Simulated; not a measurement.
# Bands by layer and vacuum level of the (110) face of CsCl-type AlRu (8-atom slab), part 2 of 2

Wanted: the bands by layer, the work function or ionisation potential, and valence spectra of the (110) face of CsCl-type AlRu (8-atom slab).

DFT, PBEsol, plane-wave PAW, scalar-relativistic; PAW set soft_1.

So far, work function, upper face (eV): step 2 (relaxing the atoms) 4.77.

## 3. Layer-resolved bands, DOS and potential (continued)

A(k,E), middle over k along the path and E. Zero: Fermi level.

Values in eV⁻¹, 12 rows by 16 columns, each cell a mean:
```
1.25 0.43 0.32 0.13 0.48 0.60 0.84 0.52 0.32 0.14 0.12 0.54 1.35 1.49 1.97 1.63
0.85 0.40 0.31 0.31 0.08 0.10 0.10 0.11 0.14 0.45 0.66 0.73 0.83 1.17 0.71 0.88
1.14 1.04 0.77 0.80 0.98 1.06 1.20 1.33 1.24 0.38 0.12 0.32 0.86 0.86 0.91 1.01
1.42 1.78 1.45 2.43 2.18 1.82 1.31 0.84 0.85 1.49 1.65 2.04 1.93 1.49 1.25 1.40
0.54 1.33 2.27 1.49 2.27 2.62 2.83 3.16 3.09 2.37 2.45 2.06 1.67 1.48 1.14 0.56
1.14 0.80 0.63 0.87 0.85 0.77 0.96 0.95 1.11 2.18 2.00 1.69 1.21 1.60 1.45 1.19
0.69 0.94 2.28 2.52 1.19 1.03 1.21 1.41 1.43 1.47 1.46 1.60 1.84 1.20 0.69 0.69
1.06 1.89 1.06 0.79 1.64 1.75 1.22 0.96 0.79 0.61 1.06 0.94 1.01 1.04 1.26 1.01
1.96 0.95 0.22 0.09 0.09 0.11 0.43 0.61 0.81 0.58 0.14 0.12 0.18 0.63 1.20 1.68
1.10 0.51 0.75 0.60 0.48 0.54 0.73 0.38 0.34 0.47 0.56 1.22 1.43 1.41 1.48 1.63
0.32 0.41 0.15 0.34 0.45 0.40 0.27 0.65 0.36 0.87 1.21 0.59 0.32 0.22 0.12 0.09
0.04 0.43 0.22 0.13 0.04 0.07 0.20 0.54 1.10 0.48 0.07 0.04 0.04 0.03 0.03 0.03
```
Columns: k along the path (Å⁻¹) from 0 to 3.59; rows upwards: E (eV) from -7.7 to 2.55.

Peaks of A(k,E) at the labelled points: for each region the eleven nearest the zero at most, each over 6 % of that point's highest, and the highest may be left out; weight and spread sum the levels within three half widths or 0.3 eV, so near peaks share levels. Peaks of the spectral function, the first 40 of 121 rows:

```tsv
point	weight on	E (eV)	A (1/eV)	weight near the peak	rms spread of levels (eV)
X	total	-2.36	5.286	3	0.162
X	total	-2.24	5.126	2	0.076
X	total	-1.88	5.089	2	0.067
X	total	-1.8	4.958	2	0.067
X	total	-0.78	4.323	2	0.122
X	total	-0.44	8.175	3	0.056
X	total	0.22	3.671	1	0
X	total	0.8	4.854	2	0.072
X	total	0.92	5.179	3	0.134
X	total	1.1	4.439	2	0.091
X	total	2.24	4.523	3	0.125
X	top	-2.66	1.954	1.05	0.147
X	top	-2.34	2.297	1.154	0.138
X	top	-2.24	2.283	0.959	0.076
X	top	-1.78	1.622	0.582	0.065
X	top	-0.76	1.1	0.596	0.118
X	top	-0.44	2.713	1.025	0.056
X	top	0.22	1.105	0.299	0
X	top	0.8	1.505	0.61	0.072
X	top	0.92	1.489	0.856	0.132
X	top	1.08	1.156	0.856	0.132
X	top	2.42	1.651	0.678	0.098
X	middle	-3.74	1.823	0.53	0.009
X	middle	-2.62	2.539	0.882	0.07
X	middle	-1.9	2.226	0.818	0.062
X	middle	-0.78	2.087	0.791	0.112
X	middle	-0.44	2.701	0.933	0.054
X	middle	0.22	1.441	0.396	0
X	middle	0.92	2.146	1.259	0.133
X	middle	1.1	2.098	0.925	0.091
X	middle	2.22	3.003	1.108	0.083
X	middle	2.5	2.469	1.785	0.171
Γ	total	-6.48	3.327	1	0
Γ	total	-5.94	3.315	1	0
Γ	total	-3.52	8.483	4	0.118
Γ	total	-3.3	5.209	4	0.118
Γ	total	-2.92	6.724	2	0.021
Γ	total	-2.02	3.729	1	0
Γ	total	-1.54	4.397	2	0.144
Γ	total	-1.14	8.956	3	0.056
```

The DOS has structure finer than the step of the table below, so its rows give means over 0.5 eV, whole bins alone (the curve runs from -11.1 to 3.08 eV). Peaks (eV: height): total -5.83: 4.79, -3.42: 9.11, -0.72: 13.9, 2.58: 4.70; Ru 4d -5.33: 2.20, -3.42: 6.45, -0.72: 11.7, 2.48: 2.37; Al 3p -3.62: 2.22, -1.73: 1.46, -0.82: 1.48, 2.58: 1.77; Al 3s -5.83: 1.67, 2.88: 0.295; Ru 5s -8.72: 0.271, -7.92: 0.387, -6.42: 0.373, -3.52: 0.321.

* holds the states left over by the projection beside any projected weight of its own. The DOS by E, zero at the Fermi level; means over each step; values in states/eV/cell:

```tsv
E (eV)	total	Ru 4d	Al 3p	Al 3s	Ru 5s	Ru 5p*
-10.0	0	0	0	0	8.2e-7	0
-9.5	0.0643	1.2e-4	0.00553	0.0225	0.0357	4.7e-4
-9.0	0.456	0.00166	0.0624	0.157	0.231	0.00466
-8.5	0.504	0.00528	0.111	0.169	0.210	0.00791
-8.0	0.880	0.0239	0.234	0.300	0.305	0.0179
-7.5	1.10	0.0516	0.333	0.379	0.313	0.0264
-7.0	1.29	0.107	0.428	0.442	0.280	0.0359
-6.5	1.85	0.302	0.561	0.664	0.271	0.0539
-6.0	3.59	1.29	0.716	1.27	0.230	0.0852
-5.5	4.25	1.81	0.787	1.43	0.127	0.0881
-5.0	2.04	1.06	0.495	0.404	0.0616	0.0264
-4.5	1.89	0.893	0.632	0.246	0.0909	0.0308
-4.0	3.88	2.09	1.28	0.229	0.212	0.0661
-3.5	8.20	5.58	1.99	0.229	0.258	0.143
-3.0	6.31	4.77	1.25	0.0861	0.0972	0.109
-2.5	6.53	5.17	1.03	0.122	0.123	0.0922
-2.0	8.62	6.91	1.15	0.227	0.195	0.133
-1.5	10.5	8.62	1.39	0.163	0.180	0.155
-1.0	11.1	9.32	1.25	0.180	0.177	0.177
-0.5	11.3	9.61	1.14	0.0990	0.218	0.240
0.0	7.01	5.75	0.931	0.0950	0.0968	0.137
0.5	4.40	2.73	1.15	0.144	0.204	0.166
1.0	2.79	1.59	0.771	0.0956	0.224	0.116
1.5	2.55	1.30	0.862	0.0694	0.193	0.125
2.0	2.04	1.05	0.722	0.0603	0.0905	0.123
2.5	4.16	2.12	1.51	0.220	0.104	0.200
```

This run's widths, added to any smearing of the DOS itself: Gaussian 0.15 eV, Lorentzian 0.2 eV. The intensity by binding energy, zero at the Fermi level; values in % of the maximum within 13 eV:

```tsv
binding energy (eV)	21.2 eV	100 eV	1486.7 eV	5414.7 eV	8047.8 eV
-1	2.02	2.23	2.03	2.05	2.06
0	33.5	34.0	33.4	33.0	32.7
1	87.7	90.5	87.9	87.8	87.6
2	66.9	80.8	66.9	68.1	69.2
3	46.5	61.6	47.3	47.7	48.1
4	22.4	53.6	24.0	27.6	31.2
5	12.0	39.0	13.4	17.2	20.3
6	13.5	69.3	17.2	28.1	37.3
7	2.39	31.2	4.23	11.2	17.9
8	1.04	20.2	2.52	8.77	15.1
9	0.470	9.17	1.34	5.31	9.40
10	0.197	0.884	0.251	0.472	0.692
11	0.144	0.461	0.166	0.250	0.332
```

Maxima picked by a test of local sharpness, so broad peaks and shoulders can be missing; peaks within 0.45 eV of a curve's cut are left out. Valence peaks, by row:

```tsv
photon energy (eV)	binding energy (eV)	height (% of the maximum within 13 eV)	main shell	its share (%)
21.2	5.35	18.92	Ru 4d	92.23
21.2	3.4	53.07	Ru 4d	98.95
21.2	1.35	83.38	Ru 4d	99.46
21.2	0.7	100	Ru 4d	99.5
100	5.75	80.38	Al 3s	64.99
100	5.45	81.72	Al 3s	64.21
100	3.5	84.62	Al 3p	53.24
100	1.65	91.74	Ru 4d	49.62
100	0.75	100	Ru 4d	57.56
1487	5.4	22.42	Ru 4d	77.93
1487	3.4	55	Ru 4d	96.69
1487	1.35	83.94	Ru 4d	98.31
1487	0.7	100	Ru 4d	98.42
5415	5.8	33.07	Ru 4d	46.29
5415	3.45	57.51	Ru 4d	88.16
5415	1.35	83.97	Ru 4d	93.97
5415	0.7	100	Ru 4d	93.97
8048	8.75	10.44	Ru 5s	70.14
8048	7.15	18.29	Ru 5s	52.42
8048	5.8	42.54	Al 3s	50.4
8048	3.45	60.07	Ru 4d	80.38
8048	1.35	83.87	Ru 4d	89.56
8048	0.7	100	Ru 4d	89.43
```

The planar mean, electrostatic potential oscillates, so the rows of the table below give means over windows of 1 Å about each position, cut where the curve ends. Its maxima inside the range that stand out by 2 % of the span (Å: eV): 9.1: -1.60, 11.2: -1.24, 13.3: -1.60. Its minima: 8.0: -16.0, 10.1: -16.1, 12.2: -16.1, 14.3: -16.0.

From the Fermi level. Planar mean, electrostatic potential against z; means over each step:

```tsv
z (Å)	planar mean, electrostatic potential (eV)
0	4.77
1	4.77
2	4.77
3	4.77
4	4.76
5	4.73
6	4.32
7	-0.841
8	-14.0
9	-4.84
10	-13.8
11	-4.95
12	-13.0
13	-6.25
14	-12.1
15	-6.19
16	3.71
17	4.68
18	4.76
19	4.77
20	4.77
21	4.77
22	4.77
```

Shapes are the site's partial DOS without matrix elements, which overweights lines from ligand s bands. Intensity against emission energy less the core level's binding energy, zero at the Fermi level; read off at these points; values in % of the unpolarised maximum:

```tsv
emission energy less the core level's binding energy (eV)	Al K-beta	Al K-beta, E along x	Al K-beta, E along y	Al K-beta, E along z	Al L2,3	Ru L-beta2
-11.00	0.778	0.822	0.773	0.736	0.00673	2.54
-10.50	0.979	1.03	0.967	0.937	0.00927	2.90
-10.00	1.33	1.38	1.29	1.31	0.0148	3.35
-9.50	2.29	2.24	2.09	2.56	0.747	3.92
-9.00	5.22	5.17	4.86	5.62	9.83	4.69
-8.50	8.76	9.36	9.24	7.67	10.3	5.73
-8.00	14.9	15.4	14.1	15.3	20.2	7.19
-7.50	21.0	22.4	19.9	20.8	24.1	9.29
-7.00	26.5	28.9	27.7	22.8	28.5	12.4
-6.50	33.9	38.0	33.5	30.3	43.3	16.8
-6.00	41.7	43.4	42.1	39.5	80.8	22.3
-5.50	44.6	54.0	39.1	40.7	91.9	27.6
-5.42	44.7	55.0	39.0	40.0	92.8	28.3
-5.00	37.6	42.6	37.9	32.4	21.0	32.5
-4.50	45.4	51.6	50.5	34.1	17.9	39.7
-4.00	74.6	85.8	83.4	54.4	14.5	50.8
-3.62	98.9	115	108	73.5	16.2	60.7
-3.50	99.2	116	106	75.5	15.3	63.7
-3.00	76.7	92.9	70.8	66.4	4.70	74.5
-2.50	65.8	67.0	53.4	77.0	7.29	84.0
-2.00	69.3	61.6	65.6	80.7	14.7	93.1
-1.50	76.0	59.2	86.9	81.7	9.96	99.3
-1.42	75.3	55.9	88.3	81.6	9.37	99.7
-1.00	71.2	48.5	78.7	86.2	12.0	98.3
-0.82	71.8	52.3	75.3	87.5	12.9	95.3
-0.50	60.6	53.1	59.8	67.9	5.87	86.0
0.00	27.9	25.8	26.7	25.7	2.76	63.8
0.50	7.79	6.92	7.62	7.70	0.0114	42.2
1.00	3.90	3.51	3.90	4.00	0.00649	27.7
```

Window up to 3.1 eV. Shell moments, by row:

```tsv
element	shell	occupied states an atom	centre of occupied part (eV)	rms width of occupied part (eV)	centre up to the window's top (eV)	rms width up to the window's top (eV)
Al	3s	0.8574	-5.469	1.911	-4.682	2.911
Al	3p	1.902	-3.358	2.087	-1.832	2.943
Ru	5s	0.4575	-5.135	2.756	-3.802	3.614
Ru	5p*	0.1946	-2.85	2.185	-1.146	2.843
Ru	4d	7.591	-2.082	1.515	-1.513	1.909
```

Shapes are the site's partial DOS without matrix elements, which overweights lines from ligand s bands. Emission peaks, by row:

```tsv
line	energy (eV)	height (%)
Al K-beta	-5.45	44.78
Al K-beta	-3.55	100
Al K-beta	-1.55	76.29
Al K-beta	-0.85	72.02
Al K-beta, E along x	-5.4	55.16
Al K-beta, E along x	-3.5	116.7
Al K-beta, E along x	-1.7	63.9
Al K-beta, E along x	-0.65	54.77
Al K-beta, E along y	-5.9	42.68
Al K-beta, E along y	-3.6	108.7
Al K-beta, E along y	-1.4	88.55
Al K-beta, E along z	-5.75	42.05
Al K-beta, E along z	-3.5	75.75
Al K-beta, E along z	-1.75	82.88
Al K-beta, E along z	-0.85	88.02
Al L2,3	-7.85	23.5
Al L2,3	-7.1	29.47
Al L2,3	-6.35	57.32
Al L2,3	-5.8	100
Al L2,3	-5.45	93.68
Al L2,3	-4.55	18.75
Al L2,3	-3.7	16.3
Al L2,3	-2.05	14.97
Ru L-beta2	-1.3	100
```

Broadened DOS, unweighted empty DOS against E, zero at the Fermi level; read off at these points:

```tsv
E (eV)	broadened DOS, unweighted empty DOS (states/eV/cell)
-0.93	8.8e-5
-0.82	6.0e-4
-0.72	0.00337
-0.53	0.0590
-0.42	0.185
-0.33	0.482
-0.23	1.05
-0.12	1.90
-0.03	2.93
0.17	4.52
0.28	4.76
0.38	4.68
0.47	4.44
0.57	4.14
0.68	3.82
0.88	3.17
0.97	2.94
1.07	2.82
1.18	2.75
1.27	2.70
1.38	2.64
1.57	2.41
1.68	2.26
1.77	2.14
1.88	2.08
1.98	2.17
2.08	2.41
2.27	3.24
2.38	3.65
2.48	3.94
```

Recipe: projected DOS times atomic cross section and asymmetry factor (linear light, 10° from the polarisation), occupied states only, Fermi edge at 300 K, a Lorentzian width of 0.2 eV growing by 0 eV per eV of binding energy, and a resolution of 0.15 eV. Each atom is damped by exp[−depth/(λ cos θ)], θ = 60° from the normal, λ from the universal curve. Curves are cut 10 eV under the photon energy, above any shell that the free atom's threshold puts out of reach, or at the lower edge of the window: 11.2 eV at 21.2 eV, 11.2 eV at 100 eV, 11.2 eV at 1486.7 eV, 11.2 eV at 5414.7 eV and 11.2 eV at 8047.8 eV. A star in tables and legends marks shells that hold the states left over by the projection (1.1 % of the filled ones), a stand-in for orbitals that the files don't project on. Matrix elements of the solid and inelastic losses aren't modelled, nor non-dipole terms, which matter above 3 keV.

Share of each shell in the spectrum's area (%), by photon energy:

```tsv
shell	21.2 eV	100 eV	1486.7 eV	5414.7 eV	8047.8 eV
Al 3s	1.2	26.4	3.8	10.2	13.9
Al 3p	0.3	36.4	0.6	0.4	0.3
Ru 5s	0.1	3.9	1.4	8.5	15.2
Ru 4d	98.2	33.2	93.9	80.4	69.8
```

Cross sections used, in Mb an electron:

```tsv
shell	21.2 eV	100 eV	1486.7 eV	5414.7 eV	8047.8 eV
Al 3s	0.15	0.053	3.5e-4	1.3e-5	4.3e-6
Al 3p	0.070	0.040	4.0e-5	4.4e-7	1.0e-7
Ru 5s	0.017	0.015	2.4e-4	2.0e-5	8.8e-6
Ru 4d	3.8	0.021	0.0013	1.9e-5	4.3e-6
```

Regions along c: top from 12.8 to 18.3 Å, middle from 9.6 to 12.7 Å.

States with weight above 0.08 nearest the zero at X of the zone, within the window kept, -8.0 to 2.6 eV (levels that the program groups as degenerate share a row):

```tsv
E (eV)	weight, total	weight, top	weight, middle
-1.91	1.00	0.21	0.57
-1.77	1.00	0.37	0.25
-0.79	1.00	0.22	0.55
-0.54	1.00	0.38	0.24
-0.44	1.00	0.37	0.25
-0.41	1.00	0.28	0.44
0.21	1.00	0.30	0.40
0.78	1.00	0.33	0.33
0.93	1.00	0.28	0.42
1.11	1.00	0.25	0.50
```

States with weight above 0.08 nearest the zero at Γ of the zone, within the window kept, -8.0 to 2.6 eV (levels that the program groups as degenerate share a row):

```tsv
E (eV)	weight, total	weight, top	weight, middle
-0.78	1.00	0.28	0.43
-0.75	1.00	0.47	0.07
-0.71	1.00	0.31	0.38
-0.21	1.00	0.40	0.20
-0.17	1.00	0.45	0.11
-0.09	1.00	0.28	0.44
0.01	1.00	0.43	0.13
0.06	1.00	0.22	0.55
0.13	1.00	0.34	0.31
0.19	1.00	0.44	0.12
```

States with weight above 0.08 nearest the zero at Y of the zone, within the window kept, -8.0 to 2.6 eV (levels that the program groups as degenerate share a row):

```tsv
E (eV)	weight, total	weight, top	weight, middle
-3.55	2.00	0.50	0.97
-2.73	2.00	0.47	1.04
-2.50	2.00	0.79	0.40
-1.54	2.00	0.33	1.32
-1.48	2.00	0.32	1.35
-1.39	2.00	0.93	0.14
-0.92	2.00	0.67	0.66
-0.09	2.00	0.75	0.48
0.32	2.00	0.54	0.90
0.54	2.00	0.85	0.28
```

States with weight above 0.08 nearest the zero at S of the zone, within the window kept, -8.0 to 2.6 eV (levels that the program groups as degenerate share a row):

```tsv
E (eV)	weight, total	weight, top	weight, middle
-2.75	2.00	0.54	0.88
-1.75	2.00	0.60	0.78
-1.62	2.00	0.68	0.63
-1.56	2.00	0.63	0.72
-0.68	2.00	0.81	0.39
-0.43	2.00	0.62	0.75
-0.39	2.00	0.62	0.75
0.59	2.00	0.62	0.74
1.30	2.00	0.68	0.62
2.10	2.00	0.32	1.34
```

The largest force component on a free atom is 0.004 eV/Å, so the atoms are at rest for these settings too. At the Fermi level the DOS is 7.27 states/eV a cell, and on the broadened curves Ru 4d holds 83 % of the total there.

## 4. Summary of results

| Item | Value |
| --- | --- |
| work function | 4.77 eV |
| states held at the top | -2.21 eV at X (49 % on each face); -2.36 eV at X (47 % on each face); -2.94 eV at Γ (49 % on each face) |
| Ru 4d centre of the filled part above −10 eV, from the plotted curve, layer 1 | -1.86 eV |
| Ru 4d centre of the filled part above −10 eV, from the plotted curve, layer 3 | -2.29 eV |

The Fermi level of the (110) face of CsCl-type AlRu (8-atom slab) lies 4.77 eV below the vacuum. 3 levels of weight over 0.3 between −3.0 and 2.6 eV at the labelled points keep to the outer layers (over 36 % in the top region, under 6 % in the middle), as surface states do (in so thin a slab a quantum-well level with a node in the middle can look the same); of these the nearest to the zero is at -2.21 eV (X). At 21.2 eV the valence spectrum has its highest listed peaks within 10.8 eV at 0.7 eV (Ru 4d), 1.4 eV (Ru 4d) and 3.4 eV (Ru 4d). At 1486.7 eV the valence spectrum has its highest listed peaks within 10.8 eV at 0.7 eV (Ru 4d), 1.4 eV (Ru 4d) and 3.4 eV (Ru 4d). The shell named is the one with most of the intensity, cross sections included, not always the one with most states there. In the main run, from 1486.7 eV towards hard X-rays the Ru 5s share grows by 14 points, as its cross section falls more slowly with photon energy than those of the shells it gains on. Small or evenly spaced maxima in the DOS and spectra can be ripples of the k-mesh or the slab's few quantum-well levels. The slab's own atoms span 6.3 Å, so bulk bands appear as a few quantum-well levels, and states of the two faces can mix.

Wall times of the underlying runs (PBEsol, AlRu, 8 atoms, cutoff 420 eV), all on 4 threads of Arm Neoverse V1, shared host:

| run | k-mesh | wall time |
| --- | --- | --- |
| relaxation of atoms | 10×8×1 | 22 s |
| SCF, states at listed k-points and DOS | 12×10×1 | 24 s |

[Logs are printed without paths, hosts, clocks, repeated set-up lines and the standing remarks that a program may print on its own settings, such as how far it seeks lower states.]

[Hosts, paths, dates, database ids (printed as entryN), source tags and the programs' standing remarks are cut or masked in the printed files.]

[Maps of the electrostatic potential energy from the program leave out the sawtooth potential of an applied field or a dipole correction, so their vacuum need not be flat; work functions include it.]
